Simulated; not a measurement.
# GaN (F-43m): H_N, q = −1, part 2 of 3

Wanted: the geometry of H_N at charge −1 in GaN (F-43m), and the states that it brings. We take a cell of 54 host atoms with 1 N taken out and 1 H put in.

Plane-wave PAW DFT, PBE; relaxation and single points of a defect supercell at fixed charge in a uniform background.

So far: Set-up; Geometry, PBE.

## (3) Levels and charges at this geometry

Level of this step: plane-wave PAW DFT, PBE; single point of a charged defect supercell on the structure relaxed with PBE; PAW set soft_1.

The relaxed structure is kept and the sampling changed to a 2×2×2 shifted mesh. This run also reports how far each state near the gap is spread, and the spin density at the nuclei.

The sampling is now a 2×2×2 shifted mesh.

qm1_M1.point/input.yaml

```yaml
crystal:
  checkpoint: "../qm1_M1.relax_smeared.run"
  host: checkpoint
total_charge: -1
basis:
  ecutwfc: 420
  xc_grid: 2
hamiltonian:
  xc: pbe
  pseudopotentials: { kind: paw, paw: { folder: soft_1 } }
kpoints:
  mp_grid: { grid: [2, 2, 2], shift: [0.5, 0.5, 0.5] }
magnetization:
  spin_polarized: true
  initial_magnetization: 1
  spin_locking: { lock_magnetization: hard }
scf:
  occupations: { method: fermi_dirac, width: 0.01 }
  max_iter: 100
output:
  forces: true
  eigenvalues: true
  charged_corrections:
    epsilon: 6.0
    static_epsilon: 10.56
    defect_position: [0.416667, 0.416667, 0.416667]
  eigenstates: { localisation: true }
  populations: true
  efg: {}
  band_densities: [{ bands: [v1, v1] }, { bands: [c1, c1] }]
  write_density: true
  write_potential: true
  volumetric_format: npy
checkpoint:
  read: "../qm1_M1.relax_smeared.run"
  write: "../qm1_M1.point.run"
  compress: false
  write_wavefunctions: false
  write_every: 100000
```

The run is started by

```bash
> dft run input.yaml --threads 4 --pin off --max-ram 7536MiB --backend cpu --events-out ev --progress --plain --runs-dir out
```

Numbers of over 12 decimals in the logs are rounded to 6 here.

The log of the run:

```text
[...]
Warning: the atoms were moved onto the symmetric positions of the space group found under crystal.symmetry.tolerance 1.0e-5 (fractional; [...]
Warning: crystal.symmetry: narrowed to the stabiliser of the k-point mesh — unitary ops 4 → 2; [...]
Warning: checkpoint.read: the run can stay near the saved state's solution: 47 site(s) moved relative to the saved geometry (max |Δs| = 5.344e-6 fractional); [...]
crystal.checkpoint: the structure is that of <dir>, a `relax` run, at its step 15: its result, under pbe at a charge of -1 e; 54 atoms read, 0 with a starting moment; crystal.structure_sha256 for this input is
[...]
Crystal: 54 atoms, lattice volume = 635.339 Å³
Basis set: ecut = 420 eV, 12387 PW (Γ), exchange–correlation on 144×144×144 points (8 copies of the dense FFT grid, shifted against one another)
Bands: 296, of which v1, the nominal top of the filled ones, is band 242 counted from 1 (241 counted from 0)
Symmetry: 2 space group operations
k-points: 3 of 8 (time reversal used)
[...]
Starting moments: Σ|m| = 1 μB on 54 of 54 sites; this step starts from the density that it was given
[...]
iter 1 solved again at ethr=2.35e-4 eV; its pass at ethr=3.10e-3 eV (dr2=1.13e0 eV) is discarded
[...]
SCF iter  10: F=-112150.036981 eV  HF=-112150.036981 eV  |F-HF|=2.74e-8  |Δ(HF+E_count)|=   2.05e-8  Δρ=1.13e-6 (↑1.13e-6 ↓1.12e-6)  dr2=3.12e-8  dr2_m=3.70e-10  M=1.000 μB ∫|m|=1.052 μB  ethr=2.07e-11  ⟨swp⟩=13.5  Hψ=12077  notcnv=0
SCF 1 converged in 10 iterations: F = -112150.036981 eV  dr2 = 3.12e-8
[...]
SCF converged after 10 iterations
[...]
Magnetization: 1.0000 μB (242.0000 up, 241.0000 down)
Absolute magnetization: 1.0201 μB (∫|ρ↑−ρ↓|, with the PAW one-centre terms)
[...]
Per-site moments (μB) at R_I (Å): [(0.00130741, 0.811808), (0.00892117, 0.809206), (0.00237111, 0.804500), [... 51 left out ...]
Free energy (F): -112150.036981 eV
[...]
Internal energy: -112150.036977 eV  (E = F + TS)
E sigma→0 (E₀):  -112150.036979 eV
Entropy (-TS):   -0.000003 eV (-0.000 meV/atom)
Fermi energy:    11.784333 (↑ 12.145482, ↓ 10.953586) eV
[...]
--- Forces (eV/Å), atoms counted from 1 ---
  atom   1  Ga     0.00876488     0.01445569     0.01445569
  atom   2  N      0.03569072     0.00670768     0.00670768
  [... 7 atoms left out ...]
  atom  10  N      0.03207853    -0.26938707    -0.26938707
  [... 11 atoms left out ...]
  atom  22  N     -0.27639772     0.00094766    -0.21971480
  [... 1 atom left out ...]
  atom  24  N     -0.03183331     0.23990517    -0.22345268
  [... 2 atoms left out ...]
  atom  27  Ga     0.53737051     0.56716456     0.56716456
  atom  28  H     -0.25113311     0.02877475     0.02877475
  atom  29  Ga    -0.61664007    -0.32873932     0.28956326
  [... 2 atoms left out ...]
  atom  32  N     -0.03183331    -0.22345268     0.23990517
  atom  33  Ga    -0.61664007     0.28956326    -0.32873932
  [... 11 atoms left out ...]
  atom  45  Ga     0.45583069    -0.55795587    -0.55795587
  atom  46  N      0.03283895     0.21529010     0.21529010
  [... 8 atoms left out ...]
  max |Σ_I F_I| component: 3.00e-5 eV/Å
--- PAW observables at the nuclei: V_zz in 10²¹ V/m², potentials from the cell's mean, atoms counted from 1 ---
  [... 18 lines on atoms farther from the defect left out ...]
  atom  10  N  V_zz =    +1.057712   η = 0.4989   by run symmetry: allowed
            electrostatic potential = -517.511668 V   contact ρ = 1417.165853 e/Å³   contact ρ_s (e/Å³): all electrons +0.734366, valence +0.743379
  [... 22 lines on atoms farther from the defect left out ...]
  atom  22  N  V_zz =    -0.600702   η = 0.3569   by run symmetry: allowed
[...]
atom  24  N  V_zz =    +0.899327   η = 0.7742   by run symmetry: allowed
[...]
atom  27  Ga V_zz =    -2.187198   η = 0.6753   by run symmetry: allowed
[...]
atom  28  H  V_zz =    +1.389826   η = 0.0056   by run symmetry: allowed
[...]
atom  29  Ga V_zz =   +10.474825   η = 0.0200   by run symmetry: allowed
[...]
atom  32  N  V_zz =    +0.899327   η = 0.7742   by run symmetry: allowed
[...]
atom  33  Ga V_zz =   +10.474825   η = 0.0200   by run symmetry: allowed
[...]
atom  45  Ga V_zz =    -2.454854   η = 0.9537   by run symmetry: allowed
[...]
atom  46  N  V_zz =    +1.082616   η = 0.5160   by run symmetry: allowed
[...]
--- Charged-cell corrections in eV (Makov–Payne, q = -1.000 e, ε = 6.000 of the electrons, 10.560 with the ions) ---
[...]
E_corr1          = +0.403158  (monopole, q²α_M/2εL)
  F Makov-Payne    = n/a  (the rows are of the electrons' constant alone; dft place-levels tells what screens the charge)
[...]
--- Band table (eV; the first three rows and the last of 6) ---
[...]
[... further k-points left out ...]
--- Löwdin populations: 54 sites ---
  site symbol       q [e]    m [muB]
     0     Ga     12.2399     0.0062
     1      N      5.7613     0.0104
  [... 7 atoms left out ...]
     9      N      5.7427     0.0309
  [... 11 atoms left out ...]
    21      N      5.7564     0.0194
  [... 1 atom left out ...]
    23      N      5.7468     0.0223
  [... 2 atoms left out ...]
    26     Ga     12.5410     0.0969
    27      H      1.1485     0.0005
    28     Ga     12.3656     0.1002
  [... 2 atoms left out ...]
    31      N      5.7468     0.0223
    32     Ga     12.3656     0.1002
  [... 11 atoms left out ...]
    44     Ga     12.5323     0.0619
    45      N      5.7425     0.0267
  [... 8 atoms left out ...]
  spilling = 0.001484 (of n_electrons = 483.000000)
--- Band densities, each state counted as filled ---
  window                                       electrons  max residual (eV)  cut levels
  bands: [v1, v1]                    1.000000 + 1.000000             1.2e-4           0
  bands: [c1, c1]                    1.000000 + 1.000000             1.2e-4           0
```

The job ended after 2.5 min (4 threads of Arm Neoverse V1, shared host; peak memory 3.8 GiB; 8.8 min of CPU time).

Under PBE at a 2×2×2 shifted mesh the largest force component on this structure is 0.62 eV/Å, so it isn't at rest in these settings.

States next to the filling edge at the first k-point, on the run's own zero (eigenstates.tsv). The participation number counts the atoms that a state is spread over, of 54; bands count from 0.

```
spin  band  energy (eV)  occupation  participation  largest share on  share
down   235        8.425        1.00           34.4               N10   0.06
down   236        8.565        1.00           29.3               N54   0.06
down   237        8.585        1.00           32.1               N46   0.06
down   238        8.930        1.00           31.0               N10   0.05
down   239        8.936        1.00           30.5               N10   0.05
down   240       10.383        1.00           12.4              Ga27   0.17
down   241       11.520        0.00           51.1              Ga45   0.04
down   242       12.500        0.00           18.6              Ga45   0.14
down   243       12.623        0.00           13.8              Ga29   0.15
down   244       13.059        0.00           43.7              Ga27   0.06
down   245       13.198        0.00           48.8              Ga53   0.04
  up   236        8.547        1.00           29.2               N54   0.06
  up   237        8.559        1.00           32.1               N46   0.06
  up   238        8.909        1.00           30.8               N38   0.05
  up   239        8.918        1.00           30.4               N10   0.05
  up   240       10.294        1.00           12.5              Ga27   0.16
  up   241       11.476        1.00           50.9              Ga45   0.04
  up   242       12.363        0.00           17.5              Ga45   0.15
  up   243       12.411        0.00           13.0              Ga29   0.15
  up   244       12.989        0.00           41.8              Ga27   0.06
  up   245       13.155        0.00           49.2              Ga53   0.03
  up   246       13.200        0.00           49.4              Ga19   0.03
```

Valence electrons by atom (Löwdin), nearest atoms first, with the excess over far atoms of the same element, which can also hold differences between inequivalent host sites (the log counts sites from 0):

```
atom  distance from the centre (Å)  electrons  excess
 H28                          1.43      1.148       -
Ga27                          1.88     12.541   0.294
Ga45                          1.88     12.532   0.285
Ga29                          2.10     12.366   0.118
Ga33                          2.11     12.366   0.118
 N10                          3.15      5.743  -0.018
 N46                          3.15      5.743  -0.018
 N24                          3.18      5.747  -0.014
```

The atoms' spheres hold 0.42 of the 1 μB, none over 0.03 μB.

Contact couplings A = (2/3) μ0 ge μB gN μN ρs / (2S h), for each element's most abundant magnetic isotope:

```
atom  isotope  distance from the centre (Å)  contact spin density (e/Å³)  A (MHz)
Ga29     69Ga                          2.10                         3.43    546.8
Ga33     69Ga                          2.11                         3.43    546.8
Ga27     69Ga                          1.88                         2.78    443.5
Ga45     69Ga                          1.88                         2.21    352.9
Ga19     69Ga                          4.95                         1.47    234.5
 Ga9     69Ga                          4.96                         1.04    166.2
 Ga3     69Ga                          4.94                        0.595     94.9
 Ga7     69Ga                          4.94                        0.595     94.9
Ga21     69Ga                          4.93                        0.455     72.6
Ga25     69Ga                          4.94                        0.455     72.6
```

Spin density in the ac plane at fractional y = 0.417, through the centre, with atoms of N within 0.45 Å of it.

Ten even steps from '_' (-0.02 × 1e-2 e/Å³) to '@' (3.66 × 1e-2 e/Å³), each cell a mean:
```
______________________________________________________
______________________________________________________
______________________________________________________
______________________..______________________________
........____________::--..____________________________
..::++==..________..==**--____________..::::__________
__..++**..__________::%%++..__________..----..________
____....______....____..::..____________....__________
____________..::----..________________________________
____________..--==++==::______________________________
__________....::--====--....__________________________
__________....::::::::::::....________________________
__::--::____::::::....__........____..::::..__________
..==##@@::__::--==--..____..::::..__::****==..____..__
..::++%%++__..==++++--..__..----::__..++##++..____....
..__..::::____::++**++::....::----..____::::______....
..____________..--====--......::--::..______________..
________________..::::::..____..::....________________
______________________________________________________
______________________________________________________
..::..____________..==--..____________::::..__________
__----::__________..==**::____________::++--__________
__..::..____________::++==..__________..----..________
______________________::--..______________..__________
```
Columns run along a (9.6 Å), rows up along c (9.6 Å). Atoms in or near the plane, at fractional coordinates: N at (0.09, 0.08), N at (0.09, 0.41), N at (0.08, 0.75), N at (0.42, 0.08), N at (0.42, 0.75), N at (0.75, 0.08), N at (0.75, 0.41), N at (0.75, 0.74).

Valence density in the ac plane at fractional y = 0.417, through the centre, with atoms of N within 0.45 Å of it. It is the smooth field of the valence electrons, not physical close to the nuclei.

Ten even steps from '0' (0.1 e/Å³) to '9' (3.4 e/Å³), each cell a mean:
```
210110013211111113211110113
100000001110000001210000001
110000000110000000110000000
221000000222000000121000001
476200001377310001365200001
499620001279831000389720001
258731111148851000259941001
123321133112331111124531111
210100023210000013211111113
110000001110000001110000001
110000000000000000110000000
121000000000000001221000000
256310000000000001365200000
279730000000000001489620000
148951000000000001269831000
113431112100000121124431112
211110012310000123101110013
210000001210000012100000001
110000000110000001100000000
221000000121000001221000000
366200001366200001365200001
389720001389720001389720000
259841001159951000259941001
113431122113431111123431122
```
Columns run along a (9.6 Å), rows up along c (9.6 Å). Atoms in or near the plane, at fractional coordinates: N at (0.09, 0.08), N at (0.09, 0.41), N at (0.08, 0.75), N at (0.42, 0.08), N at (0.42, 0.75), N at (0.75, 0.08), N at (0.75, 0.41), N at (0.75, 0.74).

Electrostatic potential energy in the ac plane at fractional y = 0.417, through the centre, with atoms of N within 0.45 Å of it. With pseudopotentials it is smooth inside the atoms' cores, unlike the true potential.

Values in eV, 13 rows by 16 columns, each cell a mean:
```
  2   8  11   9   2   3   4  11  11   3   5   2  10  11   6   3
  3   8  12  12  10   5   6  12  13  11   5   4  10  13  12   8
-17 -20   7  10  10   1 -25  -6  12  12   8 -17 -10  10  12  11
 -5 -30 -10   3   3   3 -19 -27   3   4   5 -14 -34  -4   5   4
  3   7   9   6   5   5   5   8   9   2   4   3   4   7   3   4
  2   8  13  12   8   3   7  12  13   9   3   3  10  13  11   4
  0  -5  10  13  13  12  12  13  13  13   8  -7   4  12  12  12
 -5 -36 -16   9   7  10  13  13  10   7   6 -27 -31   3   7   7
  3  -2  -5   7   2   5   8  13   8   2   4   2  -7   4   2   4
  2   7  12  12   5   3   3  11  12   5   3   3  11  13   8   3
  2   5  12  13  12   7   3  11  13  12   8   2  10  13  13  10
-14 -32  -3  10  10   0 -31 -15  10  11   7 -26 -24   7  10  10
  1 -17 -12   5   2   3 -11 -20   3   2   3  -4 -22  -2   2   3
```
Columns run along a (9.6 Å; values clipped at the 3rd and 97th percentile), rows up along c (9.6 Å). Atoms in or near the plane, at fractional coordinates: N at (0.09, 0.08), N at (0.09, 0.41), N at (0.08, 0.75), N at (0.42, 0.08), N at (0.42, 0.75), N at (0.75, 0.08), N at (0.75, 0.41), N at (0.75, 0.74).

(Part 2 of 3 ends here.)

[Logs are printed without paths, hosts, clocks, repeated set-up lines and the standing remarks that a program may print on its own settings, such as how far it seeks lower states.]

[Hosts, paths, dates, database ids (printed as entryN), source tags and the programs' standing remarks are cut or masked in the printed files.]

[A defect's name tells the site on which it was built; relaxed atoms can leave that site.]

[For some hosts the program warned that the k-mesh of the response run may be too coarse for force constants and the static dielectric constant; such warnings are not shown here.]
